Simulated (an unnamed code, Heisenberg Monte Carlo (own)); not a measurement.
## Ga2FeSe4: the spin model worked by hand

Given the computed couplings of Ga2FeSe4, work out by hand what they imply, and check the program's own numbers.

Method: PBEsol with U = 3.6 eV on Fe d; plane-wave spin-polarised DFT, collinear, default PAW files, exchange couplings from one run's states, in the unnamed code.

In doubt: couplings from runs with rigid moments are approximate, which bears on exchange couplings and what follows from them.

## 1. Set-up

The structure is tetragonal, space group P-42m (No. 111). The conventional cell has a = 5.517 Å, b = 5.517 Å, c = 5.745 Å, α = 90.00°, β = 90.00°, γ = 90.00°. Ga has 4 Se at 2.47 Å nearest. Nearest to Fe lie 4 Se at 2.44 Å. Nearest to Se lie 1 Fe at 2.44 Å and 2 Ga at 2.47 Å. Farther neighbours and most contacts between anions are not listed.

Coordinates:

```cif
data_structure
_symmetry_space_group_name_H-M 'P-42m'
_symmetry_Int_Tables_number 111
_cell_length_a 5.5165
_cell_length_b 5.5165
_cell_length_c 5.7449
_cell_angle_alpha 90.000
_cell_angle_beta 90.000
_cell_angle_gamma 90.000
_cell_volume 174.83
loop_
_atom_site_label
_atom_site_type_symbol
_atom_site_symmetry_multiplicity
_atom_site_Wyckoff_symbol
_atom_site_fract_x
_atom_site_fract_y
_atom_site_fract_z
_atom_site_occupancy
Ga1 Ga 2 f 0.00000 0.50000 0.50000 1
Fe1 Fe 1 a 0.00000 0.00000 0.00000 1
Se1 Se 4 n 0.74121 0.74121 0.23743 1
```

## 2. Given

input.yaml

```yaml
crystal:
  lattice:
    - [5.516532, 0.0, 0.0]
    - [0.0, 11.033064, 0.0]
    - [0.0, 5.516532, 5.744866]
  atoms:
    - { symbol: Ga, position: [0.0, 0.0, 0.5] }
    - { symbol: Ga, position: [0.0, 0.5, 0.5] }
    - { symbol: Ga, position: [0.5, 0.75, 0.5] }
    - { symbol: Ga, position: [0.5, 0.25, 0.5] }
    - { symbol: Fe, position: [0.0, 0.0, 0.0], spin: 3.4 }
    - { symbol: Fe, position: [0.0, 0.5, 0.0], spin: -3.4 }
    - { symbol: Se, position: [0.741215, 0.251891, 0.237433] }
    - { symbol: Se, position: [0.741215, 0.751891, 0.237433] }
    - { symbol: Se, position: [0.258785, 0.010676, 0.237433] }
    - { symbol: Se, position: [0.258785, 0.510676, 0.237433] }
    - { symbol: Se, position: [0.258785, 0.989324, 0.762567] }
    - { symbol: Se, position: [0.258785, 0.489324, 0.762567] }
    - { symbol: Se, position: [0.741215, 0.748109, 0.762567] }
    - { symbol: Se, position: [0.741215, 0.248109, 0.762567] }
magnetization:
  spin_polarized: true
kpoints:
  mp_grid: { grid: [6, 3, 6] }
  band_path:
    path:
      - [0.0, 0.0, 0.0]
      - [0.0, 0.0, -0.5]
      - [0.0, -0.0389558864, -0.5194779432]
      - [0.0, -0.9610441136, -0.4805220568]
      - [0.0, 0.0, 0.0]
      - [0.5, 0.0, 0.0]
      - [0.5, -0.9610441136, -0.4805220568]
    npoints: 11
hamiltonian:
  xc: pbesol
  hubbard:
    sites: [{ species: Fe, l: d, u_eff: 3.6, starting_ns: occupation_matrices }]
    projectors: ortho-atomic
scf:
  occupations: { method: fermi_dirac, width: 0.02 }
  lower_state_search: "off"
output:
  write_bands: true
  eigenstates:
    nscf_kmesh: { grid: [8, 4, 8] }
    top_band: c159
    exchange_couplings: { magnetic: [{ species: Fe }], moments: rigid }
checkpoint:
  read: ground.run
```

Started as:

```console
> dft run input.yaml --threads 4 --pin off --max-ram 8192MiB --backend cpu --events-out ev --progress --plain --runs-dir out
```

Numbers of over 12 decimals in the logs are rounded to 6 here.

Output:

```text
[...]
k-point 0 ↑: bands = [... 102 lower, 5.8158, 6.2540, 6.2623, 6.4086, 7.3820, 8.3032, 8.5489, 8.6878, ... 22 higher]
  k-point 1 ↑: bands = [... 102 lower, 5.7286, 5.7933, 6.1756, 6.2947, 7.8473, 8.3316, 8.5891, 8.6370, ... 22 higher]
  k-point 2 ↑: bands = [... 102 lower, 5.4529, 5.6434, 6.0016, 6.0102, 8.3944, 8.4060, 8.5720, 8.6029, ... 22 higher]
  k-point 31 ↓: bands = [... 102 lower, 5.8232, 5.8901, 6.0857, 6.1978, 8.3745, 8.6252, 8.6363, 8.9897, ... 22 higher]
Occupation matrices written to <dir>
[key lines of the parts left out:]
SCF converged after 13 iterations
Magnetization: 0.0000 μB (106.0000 up, 106.0000 down)
Free energy (F): -67267.125978 eV
Fermi energy:    6.904843 eV
```

Elapsed: 20 min, on 4 threads of Arm Neoverse V1, shared host; peak memory 5.8 GiB.

This run about the antiferromagnetic state, at rigid moments, gave the couplings below. The convention is E = −Σ J_ij e_i·e_j over ordered pairs of unit vectors, so every pair counts twice and J > 0 favours parallel moments. The Fe atoms that carry the moments see the same couplings, so one of them stands for all; s is +1 for neighbours whose moment is parallel in this state and −1 for opposed ones.

| distance (Å) | neighbours z | s | J (meV) |
| --- | --- | --- | --- |
| 5.52 | 2 | +1 | -0.278 |
| 5.52 | 2 | -1 | -0.28 |
| 5.74 | 2 | -1 | -1.24 |
| 7.80 | 4 | -1 | -0.808 |
| 7.96 | 4 | +1 | -0.64 |
| 7.96 | 4 | -1 | -0.649 |
| 9.69 | 8 | +1 | -0.0249 |

Shells beyond 9.69 Å are left out: from this cut on the running sum stays, over the next shells, within 2.5 % of the sum out to 11.0 Å, so closeness to the program's value is partly built in; the exercise shows the formula.

## 3. Mean-field temperature

In mean field each spin sees h = 2 J₀ m along its own direction, with J₀ = Σ z s J (the 2 comes from counting each pair twice). For classical unit spins m = coth x − 1/x with x = h/k_BT, which is x/3 for small x, so order sets in at k_BT = 2 J₀/3.

| distance (Å) | z × s × J | term (meV) | running J₀ (meV) | 2 J₀/3k_B (K) |
| --- | --- | --- | --- | --- |
| 5.52 | 2 × (+1) × (-0.278) | -0.556 | -0.556 | -4.30 |
| 5.52 | 2 × (-1) × (-0.28) | 0.56 | 0.00400 | 0.0309 |
| 5.74 | 2 × (-1) × (-1.24) | 2.48 | 2.48 | 19.2 |
| 7.80 | 4 × (-1) × (-0.808) | 3.23 | 5.72 | 44.2 |
| 7.96 | 4 × (+1) × (-0.64) | -2.56 | 3.16 | 24.4 |
| 7.96 | 4 × (-1) × (-0.649) | 2.60 | 5.75 | 44.5 |
| 9.69 | 8 × (+1) × (-0.0249) | -0.199 | 5.55 | 43.0 |

With k_B = 0.08617 meV/K: T = 2 × 5.553 / (3 × 0.08617) = 43.0 K. The program, summing all shells, gives 43.5 K.

## 4. Energies of other orders

The energy of a collinear order is −Σ z s J a spin, with the signs s of that order. Summed by program over every pair out to 11.0 Å, against the free energies of self-consistent runs at a smearing of 0.02 eV (meV a magnetic atom, above «antiferro q=(0,1/2,1/2) +−»; q in fractions of the reciprocal vectors of the smallest cell):

| typed order | from the couplings | self-consistent | largest moment (μB) |
| --- | --- | --- | --- |
| antiferro q=(0,0,1/2) +− | 2.07 | 2.63 | 3.35 |
| antiferro q=(1/2,1/2,0) +− | 5.18 | 4.68 | 3.35 |
| antiferro q=(1/2,1/2,1/2) +− | 10.1 | 9.54 | 3.36 |
| ferro + | 17.7 | 16.8 | 3.37 |

## 5. Outcome

| Quantity | Value |
| --- | --- |
| J₀ from the table | 5.55 meV |
| mean-field temperature by hand | 43.0 K |
| mean-field temperature of the program | 43.5 K |

**Reading.** The table gives J₀ = 5.55 meV and a mean-field temperature of 43.0 K, 1.2 % from the program's value. Summed by distance, the neighbours at 7.80 Å support the order most, with 3.23 meV. The negative terms, 3 of 7, work against the order and lower J₀ by 3.32 meV together. The couplings miss the energies of the other orders by up to 21 %; leaving out the last 1 Å of pairs moves the sums by under 0.01 meV. Fluctuations lower the estimate: 26.6 K by Tyablikov, 26.3 K by Monte Carlo (own code), smoothed heat-capacity peak and 28.1 K by its susceptibility peak, against 43.5 K in mean field.

To bear in mind: This exercise is set only for crystals whose listed pairs give the program's mean-field value within 4 %, so that agreement is no test of the method. Temperatures are for classical spins of fixed length. Couplings at rigid moments can miss size and sign. The cell is a computed entry of a database, at its computed volume; whether it is the phase that this substance takes at low temperature was not checked, so the results belong to this structure alone. The program's own search for lower states was off in the run that this rests on.

[Logs and program files are shortened in this print: banners, set-up blocks, solver, clock and traceback lines can be left out without a mark of their own.]

[Logs are printed without paths, hosts, clocks, repeated set-up lines and the standing remarks that a program may print on its own settings, such as how far it seeks lower states.]

[Hosts, paths, dates, database ids (printed as entryN), source tags and the programs' standing remarks are cut or masked in the printed files.]

[Where a cell is said to come from a database of computed structures, the database is the Materials Project.]
